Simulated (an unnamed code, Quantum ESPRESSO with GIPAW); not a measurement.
# B6P: NMR parameters from first principles, part 2 of 2

Aim: the magnetic shielding tensor of every site in B6P and the field gradients at its nuclei.

Quantum ESPRESSO with GIPAW; PBEsol.

So far. Step 3 (Shieldings): An axis of order three or more runs through P, so two principal values coincide and the skew is ±1. In this run the largest span is that of P (site symmetry 3m), with principal values 309.7, 309.7 and 518.0 ppm.

## (4) Electric field gradients

Level of this step: DFT, PBEsol, plane-wave PAW, default files, scalar-relativistic, field gradients (unnamed code).

11B has a quadrupole moment, which couples to the field gradient and broadens the lines. The gradient is a property of the ground-state density and needs no response; it is taken from a second code that counts the whole PAW charge. C_Q = eQV_zz/h, with Q = 0.04059 barn for 11B.

This step: DFT, PBEsol, plane-wave PAW, default files (PAW set soft_2), scalar-relativistic, field gradients (unnamed code), on the same atoms.

File input.yaml:

```yaml
crystal:
  lattice:
    - [2.9896833342, 1.7260944778, 3.9425515572]
    - [-2.9896833342, 1.7260944778, 3.9425515572]
    - [0.0, -3.4521889556, 3.9425515572]
  atoms:
    - { symbol: P, position: [0.5948422301, 0.5948422301, 0.5948422301] }
    - { symbol: P, position: [0.4051577699, 0.4051577699, 0.4051577699] }
    - { symbol: B, position: [0.9869851098, 0.9869851098, 0.6736837896] }
    - { symbol: B, position: [0.9869851098, 0.6736837896, 0.9869851098] }
    - { symbol: B, position: [0.6736837896, 0.9869851098, 0.9869851098] }
    - { symbol: B, position: [0.3263162104, 0.0130148902, 0.0130148902] }
    - { symbol: B, position: [0.0130148902, 0.0130148902, 0.3263162104] }
    - { symbol: B, position: [0.0130148902, 0.3263162104, 0.0130148902] }
    - { symbol: B, position: [0.8161286268, 0.8161286268, 0.2825562866] }
    - { symbol: B, position: [0.8161286268, 0.2825562866, 0.8161286268] }
    - { symbol: B, position: [0.2825562866, 0.8161286268, 0.8161286268] }
    - { symbol: B, position: [0.7174437134, 0.1838713732, 0.1838713732] }
    - { symbol: B, position: [0.1838713732, 0.1838713732, 0.7174437134] }
    - { symbol: B, position: [0.1838713732, 0.7174437134, 0.1838713732] }
kpoints:
  mp_grid: { grid: [6, 6, 6] }
scf:
  occupations: { method: fixed }
hamiltonian:
  xc: pbesol
  pseudopotentials: { kind: paw, frozen_core: stored }
output:
  forces: false
  stress: false
  efg: { quadrupole_moments_barn: { B: 0.04059 } }
```

Run with:

```sh
$ dft run input.yaml --threads 4 --pin off --max-ram 16384MiB --backend cpu --events-out ev --progress --plain --runs-dir out
```

The log of the run:

```text
[... set-up, SCF cycles and energies left out ...]
--- PAW observables at the nuclei: V_zz in 10²¹ V/m², potentials from the cell's mean, atoms counted from 1 ---
  atom   1  P  V_zz =    +8.312586   η = 0.0000   by run symmetry: allowed
  atom   2  P  V_zz =    +8.312586   η = 0.0000   by run symmetry: allowed
  atom   3  B  V_zz =    -1.399356   η = 0.2029   by run symmetry: allowed   C_q = -1.3734 MHz
  atom   4  B  V_zz =    -1.399356   η = 0.2029   by run symmetry: allowed   C_q = -1.3734 MHz
  atom   5  B  V_zz =    -1.399356   η = 0.2029   by run symmetry: allowed   C_q = -1.3734 MHz
  atom   6  B  V_zz =    -1.399356   η = 0.2029   by run symmetry: allowed   C_q = -1.3734 MHz
  atom   7  B  V_zz =    -1.399356   η = 0.2029   by run symmetry: allowed   C_q = -1.3734 MHz
  atom   8  B  V_zz =    -1.399356   η = 0.2029   by run symmetry: allowed   C_q = -1.3734 MHz
  atom   9  B  V_zz =    +0.120912   η = 0.1474   by run symmetry: allowed   C_q = +0.1187 MHz
  atom  10  B  V_zz =    +0.120912   η = 0.1474   by run symmetry: allowed   C_q = +0.1187 MHz
  atom  11  B  V_zz =    +0.120912   η = 0.1474   by run symmetry: allowed   C_q = +0.1187 MHz
  atom  12  B  V_zz =    +0.120912   η = 0.1474   by run symmetry: allowed   C_q = +0.1187 MHz
  atom  13  B  V_zz =    +0.120912   η = 0.1474   by run symmetry: allowed   C_q = +0.1187 MHz
  atom  14  B  V_zz =    +0.120912   η = 0.1474   by run symmetry: allowed   C_q = +0.1187 MHz
[the lines on potentials at the nuclei are left out]
```

Wall time 1.6 s (4 threads of Arm Neoverse V1, shared host); peak memory 0.46 GiB; 5.6 s of CPU time.

Among nuclei of half-integer spin the second-order effect is largest for 11B on B(1) (spin 3/2, C_Q -1.37 MHz): at 9.4 T it moves the centre of gravity of the MAS line by -2.9 ppm from δ_iso, and by a quarter of that at twice the field, by δ_Q = −(3/40)(C_Q/ν0)²(1 + η²/3)[I(I+1) − 3/4]/[I²(2I−1)²] × 10⁶ ppm with ν0 = 128.4 MHz.

## (5) From shieldings to shifts

Spectra are read against a reference compound, and shifts rise as shieldings fall. A slope other than one corrects for the functional's tendency to overstate or understate differences of shielding.

Shifts follow from reference lines fitted to measured solids with this functional and these files. 11B: δ = (95.3 − σ) / 1.024, zero at BF3.Et2O, fitted to 5 measured values, from BN, Ca(BH4)2, CaSi2B2O8 and LiBH4, with a scatter of 1.9 ppm r.m.s., with σ taken with the shape term of a sphere (14.5 ppm here). Kinds of site that fitted badly were split off after the misses were seen, so the scatter is that of the points kept.

Covalently bonded atoms count as neighbours within 1.18 times the sum of their radii. Otherwise a cation's neighbours lie within 1.2 times its shortest bond (1.3 for large cations, each anion's radius taken off where they differ), and an anion's are the cations that count it.

```csv
site,atom no.,atoms in cell,surroundings,bonds (Å),δ_iso (ppm),C_Q (MHz),η_Q
P,1,2,PPB3,1.91 to 2.24,-,-,-
B(1),3,6,6 B neighbours,1.74 to 1.87,-0.9,-1.37,0.20
B(2),9,6,BPB5,1.74 to 1.91,-8.9,0.12,0.15
```

The 2 B sites spread over 8.2 ppm in shielding, from B(1) (least shielded) to B(2).

Simulated spectrum: 11B fast MAS, 16.4 T (224.1 MHz), central transition to second order, lines broadened by 0.5 ppm; rigid lattice, with dipolar and J couplings and satellite transitions left out.

δ (ppm), intensity and a bar:
```
     1.20       0.00 
     0.82       0.00 
     0.43       0.00 
     0.05       0.00 
    -0.31       0.01 
    -0.69       0.02 #
    -1.08       0.19 ######
    -1.43       0.39 ############
    -1.46       0.39 ############
    -1.82       0.34 ##########
    -2.20       0.34 ##########
    -2.56       0.18 #####
    -2.94       0.06 ##
    -3.33       0.02 #
    -3.71       0.01 
    -4.07       0.00 
    -4.45       0.00 
    -4.84       0.00 
    -5.19       0.00 
    -5.58       0.00 
    -5.96       0.00 
    -6.32       0.00 
    -6.71       0.00 
    -7.09       0.00 
    -7.47       0.01 
    -7.83       0.01 
    -8.22       0.03 #
    -8.60       0.42 #############
    -8.90       1.00 ##############################
    -8.96       0.94 ############################
    -9.34       0.13 ####
    -9.73       0.02 #
   -10.08       0.01 
   -10.47       0.01 
   -10.85       0.00 
   -11.21       0.00
```

Most prominent maxima (ppm: height): -1.46: 0.39, -8.90: 1.00.

Simulated spectrum: 31P MAS at 12.5 kHz, 7.05 T (121.6 MHz), lines broadened by 1.2 ppm; the axis counts ppm from the isotropic position of P, as −Δσ; rigid lattice, with dipolar and J couplings left out. Its lines over 1.5 % of the strongest:

```csv
offset (ppm),area
102.8,0.16
0.0,1.00
-102.8,0.11
-205.6,0.03
```

Spinning sidebands lie 102.8 ppm apart.

## (6) Results

```
11B shift                        : -0.9, -8.9 ppm
11B size of C_Q                  : 1.37, 0.12 MHz
31P shielding without shape term : 379.1 ppm
```

In words: 11B has 2 sites, in the ratio 1:1: B(1) (6 B neighbours) at a shift of -0.9 and B(2) (BPB5) at a shift of -8.9 ppm. No sound run at another cutoff or mesh is at hand, so convergence rests on the f-sum rule and on experience with these files. This build of gipaw.x prints that it is not audited and that its numbers are no references by themselves. It also reports spline_ps as false although the input sets it; why was not traced. The field gradients use PAW files made for PBE. The sphere term behind these shifts is unreliable in hexagonal and trigonal cells, by up to a few ppm.

[Banner, clock, file and message-heading lines were taken out of the pw.x and gipaw.x logs.]

[Logs are printed without paths, hosts, clocks, repeated set-up lines and the standing remarks that a program may print on its own settings, such as how far it seeks lower states.]

[Hosts, paths, dates, database ids (printed as entryN), source tags and the programs' standing remarks are cut or masked in the printed files.]

[Where no reference line passes its bar on scatter, no shift is given, so a measured shift of this compound may stand uncompared.]

[This study's Quantum ESPRESSO runs used a patched development version (8.0dev).]
